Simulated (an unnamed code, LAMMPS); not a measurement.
**Charge trapping in a frame of aqueous Cd2+ and SO4 2-, 1.1 mol of salt per kg of water from 280 K (327 atoms)**

Aim: add and remove one electron in a frame of aqueous Cd2+ and SO4 2-, 1.1 mol of salt per kg of water from 280 K (327 atoms), with atoms held and relaxed, and read trapping energy and localisation.

Calculated with the unnamed code; Kohn-Sham DFT, PBEsol, PAW (set soft_2), plane waves.

### 1. The structure

The cell holds 327 atoms: 113 O, 2 S, 210 H and 2 Cd. Cell: a = 14.667 Å, b = 14.667 Å, c = 14.667 Å, α = 90.0°, β = 90.0°, γ = 90.0°. 105 H2O, 2 Cd2+, 2 SO4 2- placed at random, at 1.22 g/cm³; overlaps pushed apart, then 10 ps at 420 K with divalent ions of Li, Roberts, Chakravorty and Merz (J. Chem. Theory Comput. 9, 2733 (2013)); MMFF94 bonds, angles, torsions, charges and radii (Halgren, J. Comput. Chem. 17, 490 (1996)) in harmonic and 12-6 forms; SPC/E water (Berendsen, Grigera and Straatsma, J. Phys. Chem. 91, 6269 (1987)). Snapshot after 20 ps at 280 K and fixed volume.

What the set-up can't give: The network of contacts between molecules at the start is that of the classical potential that made the cell, and needn't be the one that DFT or experiment would give. Sampling is at Γ alone, for a cell whose shortest periodic width is 15 Å. The liquid is relaxed first, so the results are those of a frozen frame at zero temperature.

### 2. Single point at the start

The forces at the start show how far the geometry lies from a minimum of this functional.

input.yaml

```yaml
crystal:
  lattice:
    - [14.66679, 0.0, 0.0]
    - [0.0, 14.66679, 0.0]
    - [0.0, 0.0, 14.66679]
  atoms:
    - { symbol: O, position: [0.38471, 0.89121, 0.25997] }
    - { symbol: S, position: [0.30706, 0.85248, 0.21803] }
    - { symbol: O, position: [0.22694, 0.89873, 0.2425] }
    - { symbol: O, position: [0.29468, 0.75708, 0.24271] }
    - { symbol: O, position: [0.31047, 0.85259, 0.12185] }
    - { symbol: O, position: [0.19638, 0.50835, 0.8167] }
    - { symbol: S, position: [0.2916, 0.52152, 0.83652] }
    - { symbol: O, position: [0.33892, 0.43454, 0.84011] }
    - { symbol: O, position: [0.30512, 0.57306, 0.92045] }
    - { symbol: O, position: [0.34033, 0.5585, 0.76064] }
    - { symbol: O, position: [0.31189, 0.55268, 0.52352] }
    - { symbol: H, position: [0.31812, 0.61282, 0.492] }
    - { symbol: H, position: [0.28881, 0.50615, 0.47934] }
    - { symbol: O, position: [0.70405, 0.5816, 0.77898] }
    - { symbol: H, position: [0.69577, 0.51805, 0.80224] }
    - { symbol: H, position: [0.75428, 0.58256, 0.73288] }
    - { symbol: O, position: [0.95568, 0.00634, 0.70592] }
    - { symbol: H, position: [0.94994, 0.07296, 0.71929] }
    - { symbol: H, position: [0.9643, 0.97212, 0.76426] }
    - { symbol: O, position: [0.50425, 0.74462, 0.40955] }
    - { symbol: H, position: [0.43808, 0.73089, 0.4186] }
    - { symbol: H, position: [0.51203, 0.81096, 0.39588] }
    - { symbol: O, position: [0.16066, 0.31451, 0.14264] }
    - { symbol: H, position: [0.09346, 0.31023, 0.13193] }
    - { symbol: H, position: [0.17341, 0.36444, 0.18729] }
    - { symbol: O, position: [0.79269, 0.60818, 0.46582] }
    - { symbol: H, position: [0.73182, 0.60849, 0.43512] }
    - { symbol: H, position: [0.83862, 0.57872, 0.42493] }
    - { symbol: O, position: [0.61609, 0.25043, 0.61458] }
    - { symbol: H, position: [0.64793, 0.28514, 0.56528] }
    - { symbol: H, position: [0.6276, 0.18372, 0.60647] }
    - { symbol: O, position: [0.14967, 0.1457, 0.9211] }
    [... 289 atom lines left out ...]
    - { symbol: H, position: [0.67744, 0.40138, 0.91166] }
    - { symbol: O, position: [0.26956, 0.49112, 0.08691] }
    - { symbol: H, position: [0.28416, 0.49821, 0.02069] }
    - { symbol: H, position: [0.32744, 0.48493, 0.12241] }
    - { symbol: Cd, position: [0.43446, 0.4671, 0.74805] }
    - { symbol: Cd, position: [0.26746, 0.84212, 0.99265] }
kpoints:
  mp_grid: { grid: [1, 1, 1] }
hamiltonian:
  xc: pbesol
scf:
  occupations: { method: fixed }
output:
  forces: true
```

The run is started by

```
> dft run input.yaml --threads 4 --pin off --max-ram 15872MiB --backend cpu --events-out ev --progress --plain --runs-dir out
```

Numbers of over 12 decimals in the logs are rounded to 6 here.

The program printed:

```text
Engine: dft, x86_64-unknown-linux-gnu
Pseudopotentials: kind: paw
Pseudopotential: O, paw, valence charge 6, recommended cutoff 420 eV (normal), O.paw
Pseudopotential: S, paw, valence charge 6, recommended cutoff 420 eV (normal), S.paw
Pseudopotential: H, paw, valence charge 1, recommended cutoff 420 eV (normal), H.paw
Pseudopotential: Cd, paw, valence charge 20, recommended cutoff 420 eV (normal), Cd.paw
[... 3 lines on functional and potentials left out ...]
Crystal: 327 atoms, lattice volume = 3155.043 Å³
Basis set: ecut = 420 eV, 61565 PW (Γ), exchange–correlation on 200×200×200 points (8 copies of the dense FFT grid, shifted against one another)
Bands: 797, of which v1, the nominal top of the filled ones, is band 470 counted from 1 (469 counted from 0)
Symmetry: 1 space group operations
Space group: P1 (ITA 1), of the structure as read, at distance tolerance 1.5e-4 Å
k-points: 1
[... 12 lines on functional and potentials left out ...]
Initial density: superposition of atomic densities (neutral atoms: chi_scale 0, normalization atom), corrected by the library's trained network
Initial wavefunctions: pseudopotential atomic-orbital guess
Functional: x = pbesol(κ = 0.804, μ = 0.123457), c = pbesol(β = 0.046)
SCF iter   1: F=—  HF=-84839.957051 eV  |F-HF|=—  |Δ(HF+E_count)|=         —  Δρ=6.56e-3  dr2=1.06e0  ethr=1.77e-3  ⟨swp⟩=5.0  Hψ=2501  notcnv=0  defer=324
preconditioner: auto → Resta (q_TF=auto, 2.230 Å⁻¹)  ε∞=2.3  [insulator: Δε(μ)=3.882 eV  Ē_g=17.905 eV  n_scr=618 (ndim 8)  ℏωp=20.1 eV  f_vac=0.269  ε∞_Penn≈2.3]
SCF iter   2: F=—  HF=-84839.581287 eV  |F-HF|=—  |Δ(HF+E_count)|=   3.76e-1  Δρ=2.38e-3  dr2=1.40e-1  ethr=1.12e-4  ⟨swp⟩=2.0  Hψ=1263  notcnv=0  defer=325
SCF iter   3: F=—  HF=-84839.547169 eV  |F-HF|=—  |Δ(HF+E_count)|=   3.41e-2  Δρ=1.06e-3  dr2=3.75e-2  ethr=1.49e-5  ⟨swp⟩=3.0  Hψ=940  notcnv=0  defer=147
automatic band count: iteration 3 solves 619 bands in place of 797: the levels show a gap, and the empty bands left out lie too high to hold charge; the band table lists the bands solved (type scf.n_extra_bands for more)
SCF iter   4: F=—  HF=-84839.545074 eV  |F-HF|=—  |Δ(HF+E_count)|=   2.09e-3  Δρ=3.37e-4  dr2=3.16e-3  ethr=3.99e-6  ⟨swp⟩=3.0  Hψ=941  notcnv=0  defer=147
SCF iter   5: F=—  HF=-84839.545110 eV  |F-HF|=—  |Δ(HF+E_count)|=   3.56e-5  Δρ=1.47e-4  dr2=6.09e-4  ethr=3.37e-7  ⟨swp⟩=3.0  Hψ=1181  notcnv=0  defer=147
SCF iter   6: F=—  HF=-84839.545230 eV  |F-HF|=—  |Δ(HF+E_count)|=   1.20e-4  Δρ=5.91e-5  dr2=1.06e-4  ethr=6.48e-8  ⟨swp⟩=3.0  Hψ=940  notcnv=0  defer=147
SCF iter   7: F=—  HF=-84839.545261 eV  |F-HF|=—  |Δ(HF+E_count)|=   3.07e-5  Δρ=1.99e-5  dr2=1.10e-5  ethr=1.13e-8  ⟨swp⟩=3.0  Hψ=940  notcnv=0  defer=142
SCF iter   8: F=—  HF=-84839.540150 eV  |F-HF|=—  |Δ(HF+E_count)|=   5.11e-3  Δρ=6.92e-6  dr2=1.38e-6  ethr=1.17e-9  ⟨swp⟩=2.0  Hψ=1081  notcnv=0  defer=142
SCF iter   9: F=—  HF=-84839.540152 eV  |F-HF|=—  |Δ(HF+E_count)|=   2.02e-6  Δρ=2.71e-6  dr2=2.20e-7  ethr=1.47e-10  ⟨swp⟩=3.0  Hψ=940  notcnv=0  defer=142
SCF iter  10: F=-84839.540152 eV  HF=-84839.540152 eV  |F-HF|=4.37e-11  |Δ(HF+E_count)|=   1.85e-7  Δρ=1.31e-6  dr2=4.77e-8  ethr=1.06e-11  ⟨swp⟩=5.0  Hψ=1911  notcnv=0
SCF 1 converged in 10 iterations: F = -84839.540152 eV  dr2 = 4.77e-8
  greatest PAW one-centre occupation: 1.001 electrons in one spin orbital (limit 2), on the Cd atom at site 325 (counted from 0), in its partial waves of l = 1
SCF converged after 10 iterations
Free energy (F): -84839.540152 eV
Harris-Foulkes:  -84839.540152 eV  (|F-HF|=4.37e-11)
Internal energy: -84839.540152 eV  (E = F + TS)
E sigma→0 (E₀):  -84839.540152 eV
Fermi energy:    -1.206094 eV
--- Per-component energies (eV) ---
  E_band       = -9559.309277
  E_kinetic    = 23838.227241
  E_local      = -91702.474230  (includes V_loc(G=0)·N_el)
  E_nonlocal   = 5963.405409
  E_hartree    = 35563.899048
  E_xc         = -10514.146018
  E_vxc        = -13434.316057  (∫ρ·V_xc dr)
  E_paw        = -26597.253581  (= ΣΔE_a)
  E_vpaw       = -5351.990196  (= ΣTr[D̂ρ^β])
  E_aug_tail   = 0.045217  (compensation charges beyond the density's cutoff)
  E_ewald      = -21396.038591
  E_core_change = 4.795352  (= ΣΔE_core)
  E_smearing   = -0.000000  (= −TS)
  E_closure    = 0.000000  (closes the sum)
  Σ components = -84839.540152   (vs F -84839.540152, Δ=0.00e0)
--- Forces (eV/Å), atoms counted from 1 ---
  atom   1  O      2.73764085     1.16648824     1.48468637
  atom   2  S     -0.88443478    -1.48623340    -2.86997818
  atom   3  O     -3.36472142     2.81447435     1.73487435
  atom   4  O      0.58055294    -2.97526572     1.57138566
  atom   5  O      2.28718377     0.86927250    -0.81991837
  atom   6  O     -2.85280368    -0.42110505    -0.49390202
  atom   7  S      0.90364478    -0.15177509     0.68871957
  atom   8  O     -1.80826188    -3.54358450     3.83221314
  atom   9  O     -0.68652447     0.06799516     0.65505613
  atom  10  O     -2.96874574     6.53875249    -2.21018852
  atom  11  O      0.14959679     0.31603093    -0.16699973
  atom  12  H     -0.19430292    -1.00989402    -0.07175833
  atom  13  H      0.38822568     0.66296982     0.08304979
  atom  14  O     -0.18343373     0.06880224     0.15221784
[...]
atom 326  Cd     5.60241344    -3.84209956    -0.80343130
  atom 327  Cd    -0.55830781     0.61364779    -2.36153752
  max |Σ_I F_I| component: 2.68e-5 eV/Å
```

Wall time 35 s (4 threads of AMD EPYC 9R14 (Zen 4), shared host); peak memory 5.2 GiB.

Reading the cycles: dr2 is the Hartree energy of the density residual (eV), the measure of convergence; HF is the Harris–Foulkes estimate of the energy, which meets the free energy F at convergence.

The r.m.s. force at the start is 0.67 eV/Å.

### 3. Relaxation

With the cell held, the atoms are moved downhill towards a nearby minimum.

input.yaml

```yaml
crystal:
  lattice:
    - [14.66679, 0.0, 0.0]
    - [0.0, 14.66679, 0.0]
    - [0.0, 0.0, 14.66679]
  atoms:
    [... the 327 atom lines of step 2 ...]
kpoints:
  mp_grid: { grid: [1, 1, 1] }
hamiltonian:
  xc: pbesol
scf:
  occupations: { method: fixed }
output:
  forces: true
relax:
  f_tol: 0.06
  max_steps: 150
```

The program printed:

```text
[...]
Crystal: 327 atoms, lattice volume = 3155.043 Å³
Basis set: ecut = 420 eV, 61565 PW (Γ), exchange–correlation on 200×200×200 points (8 copies of the dense FFT grid, shifted against one another)
Bands: 797, of which v1, the nominal top of the filled ones, is band 470 counted from 1 (469 counted from 0)
Symmetry: 1 space group operations
[...]
k-points: 1
[...]
SCF iter   1: F=—  HF=-84839.957053 eV  |F-HF|=—  |Δ(HF+E_count)|=         —  Δρ=6.56e-3  dr2=1.06e0  ethr=1.77e-3  ⟨swp⟩=5.0  Hψ=2501  notcnv=0  defer=324
[...]
SCF iter   7: F=-84839.540147 eV  HF=-84839.540145 eV  |F-HF|=2.49e-6  |Δ(HF+E_count)|=   2.82e-5  Δρ=1.97e-5  dr2=1.09e-5  ethr=9.57e-9  ⟨swp⟩=3.0  Hψ=2417  notcnv=0
SCF 1 converged in 7 iterations: F = -84839.540147 eV  dr2 = 1.09e-5
[...]
relax step   1: F+E_penalty+E_count = -84839.54014749 eV  Δ(F+E_penalty+E_count) = +0.000e0 eV  max|allowed force component| = 6.539e0 eV/Å  Δτ_max = 0.0000 Å  (7 SCF iters, dr2 threshold 9.00e-5 eV, accepted)
[... from here on, the SCF cycles and remarks between the steps are left out ...]
relax step   2: F+E_penalty+E_count = -84849.85924214 eV  Δ(F+E_penalty+E_count) = -1.032e1 eV  max|allowed force component| = 3.113e0 eV/Å  Δτ_max = 0.1988 Å  (8 SCF iters, dr2 threshold 1.00e-4 eV, accepted)
relax step   3: F+E_penalty+E_count = -84854.99891709 eV  Δ(F+E_penalty+E_count) = -5.140e0 eV  max|allowed force component| = 1.457e0 eV/Å  Δτ_max = 0.1973 Å  (8 SCF iters, dr2 threshold 1.00e-4 eV, accepted)
relax step   4: F+E_penalty+E_count = -84857.30642381 eV  Δ(F+E_penalty+E_count) = -2.308e0 eV  max|allowed force component| = 1.540e0 eV/Å  Δτ_max = 0.1994 Å  (8 SCF iters, dr2 threshold 1.00e-4 eV, accepted)
relax step   5: F+E_penalty+E_count = -84858.67814196 eV  Δ(F+E_penalty+E_count) = -1.372e0 eV  max|allowed force component| = 1.703e0 eV/Å  Δτ_max = 0.1934 Å  (7 SCF iters, dr2 threshold 1.00e-4 eV, accepted)
relax step   6: F+E_penalty+E_count = -84859.45043038 eV  Δ(F+E_penalty+E_count) = -7.723e-1 eV  max|allowed force component| = 1.484e0 eV/Å  Δτ_max = 0.2000 Å  (7 SCF iters, dr2 threshold 1.00e-4 eV, accepted)
relax step   7: F+E_penalty+E_count = -84860.33113753 eV  Δ(F+E_penalty+E_count) = -8.807e-1 eV  max|allowed force component| = 8.440e-1 eV/Å  Δτ_max = 0.1954 Å  (7 SCF iters, dr2 threshold 1.00e-4 eV, accepted)
relax step   8: F+E_penalty+E_count = -84860.87090570 eV  Δ(F+E_penalty+E_count) = -5.398e-1 eV  max|allowed force component| = 3.294e-1 eV/Å  Δτ_max = 0.1950 Å  (7 SCF iters, dr2 threshold 1.00e-4 eV, accepted)
relax step   9: F+E_penalty+E_count = -84861.23230872 eV  Δ(F+E_penalty+E_count) = -3.614e-1 eV  max|allowed force component| = 4.718e-1 eV/Å  Δτ_max = 0.2000 Å  (7 SCF iters, dr2 threshold 1.65e-5 eV, accepted)
relax step  10: F+E_penalty+E_count = -84861.52790566 eV  Δ(F+E_penalty+E_count) = -2.956e-1 eV  max|allowed force component| = 5.840e-1 eV/Å  Δτ_max = 0.1949 Å  (7 SCF iters, dr2 threshold 3.39e-5 eV, accepted)
relax step  11: F+E_penalty+E_count = -84861.74460850 eV  Δ(F+E_penalty+E_count) = -2.167e-1 eV  max|allowed force component| = 1.012e0 eV/Å  Δτ_max = 0.1949 Å  (7 SCF iters, dr2 threshold 1.00e-4 eV, accepted)
relax step  12: F+E_penalty+E_count = -84861.96777942 eV  Δ(F+E_penalty+E_count) = -2.232e-1 eV  max|allowed force component| = 6.769e-1 eV/Å  Δτ_max = 0.2000 Å  (7 SCF iters, dr2 threshold 1.00e-4 eV, accepted)
relax step  13: F+E_penalty+E_count = -84862.14812409 eV  Δ(F+E_penalty+E_count) = -1.803e-1 eV  max|allowed force component| = 2.313e-1 eV/Å  Δτ_max = 0.1920 Å  (6 SCF iters, dr2 threshold 1.00e-4 eV, accepted)
relax step  14: F+E_penalty+E_count = -84862.26605442 eV  Δ(F+E_penalty+E_count) = -1.179e-1 eV  max|allowed force component| = 4.836e-1 eV/Å  Δτ_max = 0.1951 Å  (7 SCF iters, dr2 threshold 6.25e-6 eV, accepted)
relax step  15: F+E_penalty+E_count = -84862.39338612 eV  Δ(F+E_penalty+E_count) = -1.273e-1 eV  max|allowed force component| = 2.457e-1 eV/Å  Δτ_max = 0.1982 Å  (7 SCF iters, dr2 threshold 2.73e-5 eV, accepted)
relax step  16: F+E_penalty+E_count = -84862.51787725 eV  Δ(F+E_penalty+E_count) = -1.245e-1 eV  max|allowed force component| = 1.803e-1 eV/Å  Δτ_max = 0.1963 Å  (7 SCF iters, dr2 threshold 1.56e-5 eV, accepted)
relax step  17: F+E_penalty+E_count = -84862.64866328 eV  Δ(F+E_penalty+E_count) = -1.308e-1 eV  max|allowed force component| = 1.542e-1 eV/Å  Δτ_max = 0.1979 Å  (7 SCF iters, dr2 threshold 8.39e-6 eV, accepted)
relax step  18: F+E_penalty+E_count = -84862.77742092 eV  Δ(F+E_penalty+E_count) = -1.288e-1 eV  max|allowed force component| = 2.217e-1 eV/Å  Δτ_max = 0.1951 Å  (7 SCF iters, dr2 threshold 1.28e-5 eV, accepted)
relax step  19: F+E_penalty+E_count = -84862.89168367 eV  Δ(F+E_penalty+E_count) = -1.143e-1 eV  max|allowed force component| = 2.029e-1 eV/Å  Δτ_max = 0.1961 Å  (7 SCF iters, dr2 threshold 3.60e-5 eV, accepted)
relax step  20: F+E_penalty+E_count = -84862.97614667 eV  Δ(F+E_penalty+E_count) = -8.446e-2 eV  max|allowed force component| = 3.690e-1 eV/Å  Δτ_max = 0.1955 Å  (7 SCF iters, dr2 threshold 3.45e-5 eV, accepted)
relax step  21: F+E_penalty+E_count = -84863.05221279 eV  Δ(F+E_penalty+E_count) = -7.607e-2 eV  max|allowed force component| = 4.228e-1 eV/Å  Δτ_max = 0.1831 Å  (7 SCF iters, dr2 threshold 1.00e-4 eV, accepted)
relax step  22: F+E_penalty+E_count = -84863.16409886 eV  Δ(F+E_penalty+E_count) = -1.119e-1 eV  max|allowed force component| = 3.660e-1 eV/Å  Δτ_max = 0.1922 Å  (6 SCF iters, dr2 threshold 1.00e-4 eV, accepted)
relax step  23: F+E_penalty+E_count = -84863.26745253 eV  Δ(F+E_penalty+E_count) = -1.034e-1 eV  max|allowed force component| = 1.355e-1 eV/Å  Δτ_max = 0.1945 Å  (6 SCF iters, dr2 threshold 1.00e-4 eV, accepted)
relax step  24: F+E_penalty+E_count = -84863.37061331 eV  Δ(F+E_penalty+E_count) = -1.032e-1 eV  max|allowed force component| = 3.378e-1 eV/Å  Δτ_max = 0.1933 Å  (10 SCF iters, accepted)
relax step  25: F+E_penalty+E_count = -84863.42821022 eV  Δ(F+E_penalty+E_count) = -5.760e-2 eV  max|allowed force component| = 6.890e-1 eV/Å  Δτ_max = 0.1943 Å  (8 SCF iters, dr2 threshold 1.56e-5 eV, accepted)
[...]
relax step  35: F+E_penalty+E_count = -84864.17715615 eV  Δ(F+E_penalty+E_count) = -5.845e-2 eV  max|allowed force component| = 1.937e-1 eV/Å  Δτ_max = 0.1981 Å  (9 SCF iters, accepted)
relax step  36: F+E_penalty+E_count = -84864.23813003 eV  Δ(F+E_penalty+E_count) = -6.097e-2 eV  max|allowed force component| = 2.447e-1 eV/Å  Δτ_max = 0.1996 Å  (9 SCF iters, accepted)
[...]
relax step  48: F+E_penalty+E_count = -84864.70910842 eV  Δ(F+E_penalty+E_count) = -2.043e-2 eV  max|allowed force component| = 2.933e-1 eV/Å  Δτ_max = 0.1406 Å  (6 SCF iters, dr2 threshold 1.00e-4 eV, accepted)
relax step  49: F+E_penalty+E_count = -84864.71819740 eV  Δ(F+E_penalty+E_count) = -9.089e-3 eV  max|allowed force component| = 1.462e-1 eV/Å  Δτ_max = 0.0723 Å  (5 SCF iters, dr2 threshold 5.73e-5 eV, accepted)
relax step  50: F+E_penalty+E_count = -84864.73237872 eV  Δ(F+E_penalty+E_count) = -1.418e-2 eV  max|allowed force component| = 1.290e-1 eV/Å  Δτ_max = 0.0623 Å  (7 SCF iters, dr2 threshold 5.30e-6 eV, accepted)
relax step  51: F+E_penalty+E_count = -84864.74126359 eV  Δ(F+E_penalty+E_count) = -8.885e-3 eV  max|allowed force component| = 1.013e-1 eV/Å  Δτ_max = 0.0401 Å  (7 SCF iters, dr2 threshold 4.14e-6 eV, accepted)
relax step  52: F+E_penalty+E_count = -84864.75261501 eV  Δ(F+E_penalty+E_count) = -1.135e-2 eV  max|allowed force component| = 1.473e-1 eV/Å  Δτ_max = 0.0956 Å  (7 SCF iters, dr2 threshold 6.33e-6 eV, accepted)
relax step  53: F+E_penalty+E_count = -84864.76566705 eV  Δ(F+E_penalty+E_count) = -1.305e-2 eV  max|allowed force component| = 1.894e-1 eV/Å  Δτ_max = 0.1329 Å  (7 SCF iters, dr2 threshold 1.34e-5 eV, accepted)
relax step  54: F+E_penalty+E_count = -84864.77965921 eV  Δ(F+E_penalty+E_count) = -1.399e-2 eV  max|allowed force component| = 1.016e-1 eV/Å  Δτ_max = 0.1143 Å  (6 SCF iters, dr2 threshold 3.59e-5 eV, accepted)
relax step  55: F+E_penalty+E_count = -84864.79393745 eV  Δ(F+E_penalty+E_count) = -1.428e-2 eV  max|allowed force component| = 7.978e-2 eV/Å  Δτ_max = 0.0644 Å  (9 SCF iters, accepted)
relax step  56: F+E_penalty+E_count = -84864.80014355 eV  Δ(F+E_penalty+E_count) = -6.206e-3 eV  max|allowed force component| = 1.691e-1 eV/Å  Δτ_max = 0.0593 Å  (9 SCF iters, accepted)
relax step  57: F+E_penalty+E_count = -84864.80510928 eV  Δ(F+E_penalty+E_count) = -4.966e-3 eV  max|allowed force component| = 9.751e-2 eV/Å  Δτ_max = 0.0297 Å  (5 SCF iters, dr2 threshold 1.76e-5 eV, accepted)
relax step  58: F+E_penalty+E_count = -84864.77655066 eV  Δ(F+E_penalty+E_count) = +2.856e-2 eV  max|allowed force component| = 1.221e-1 eV/Å  Δτ_max = 0.0895 Å  (9 SCF iters, rejected (line search))
relax step  59: F+E_penalty+E_count = -84864.81166134 eV  Δ(F+E_penalty+E_count) = -6.552e-3 eV  max|allowed force component| = 6.832e-2 eV/Å  Δτ_max = 0.0436 Å  (9 SCF iters, accepted)
relax step  60: F+E_penalty+E_count = -84864.81353840 eV  Δ(F+E_penalty+E_count) = -1.877e-3 eV  max|allowed force component| = 5.310e-2 eV/Å  Δτ_max = 0.0466 Å  (8 SCF iters, accepted)
SCF converged after 8 iterations
Free energy (F): -84864.813538 eV
[...]
Internal energy: -84864.813538 eV  (E = F + TS)
E sigma→0 (E₀):  -84864.813538 eV
Fermi energy:    -1.817876 eV
[...]
Σ components = -84864.813538   (vs F -84864.813538, Δ=0.00e0)
--- Forces (eV/Å), atoms counted from 1 ---
  atom   1  O      0.00583359     0.00603893     0.02054724
  atom   2  S     -0.00138677    -0.00018172    -0.04045912
  atom   3  O     -0.00385569     0.00973569    -0.00831268
  atom   4  O      0.00644823    -0.01664890     0.00831379
[...]
atom 327  Cd     0.00269546     0.00088732    -0.00123433
  max |Σ_I F_I| component: 3.59e-5 eV/Å
--- Relaxed structure (60 steps of the walk, 59 accepted, 0 SCFs on fresh bases) ---
  F+E_penalty+E_count = -84864.81353840 eV   max|allowed force component| = 5.310e-2 eV/Å
  atoms:
    - { symbol: O, position: [0.330354, 0.914695, 0.318816] }
    - { symbol: S, position: [0.264115, 0.874948, 0.254311] }
    - { symbol: O, position: [0.173684, 0.920046, 0.261501] }
    - { symbol: O, position: [0.251301, 0.774085, 0.280817] }
[...]
- { symbol: Cd, position: [0.278945, 0.844742, 0.974006] }
```

It took 26 min on 4 threads; peak memory 5.2 GiB.

The relaxation converged after 60 steps, 25.3 eV below its start, with a largest force component of 0.053 eV/Å.

[end of part 1 of 3]

[Logs are printed without paths, hosts, clocks, repeated set-up lines and the standing remarks that a program may print on its own settings, such as how far it seeks lower states.]

[Hosts, paths, dates, database ids (printed as entryN), source tags and the programs' standing remarks are cut or masked in the printed files.]

[The MMFF94 radii named for the starting cell were scaled by 0.96; in molecules described by MMFF94, hydrogen bound to N, O or S took a small fixed 12-6 site in their place.]
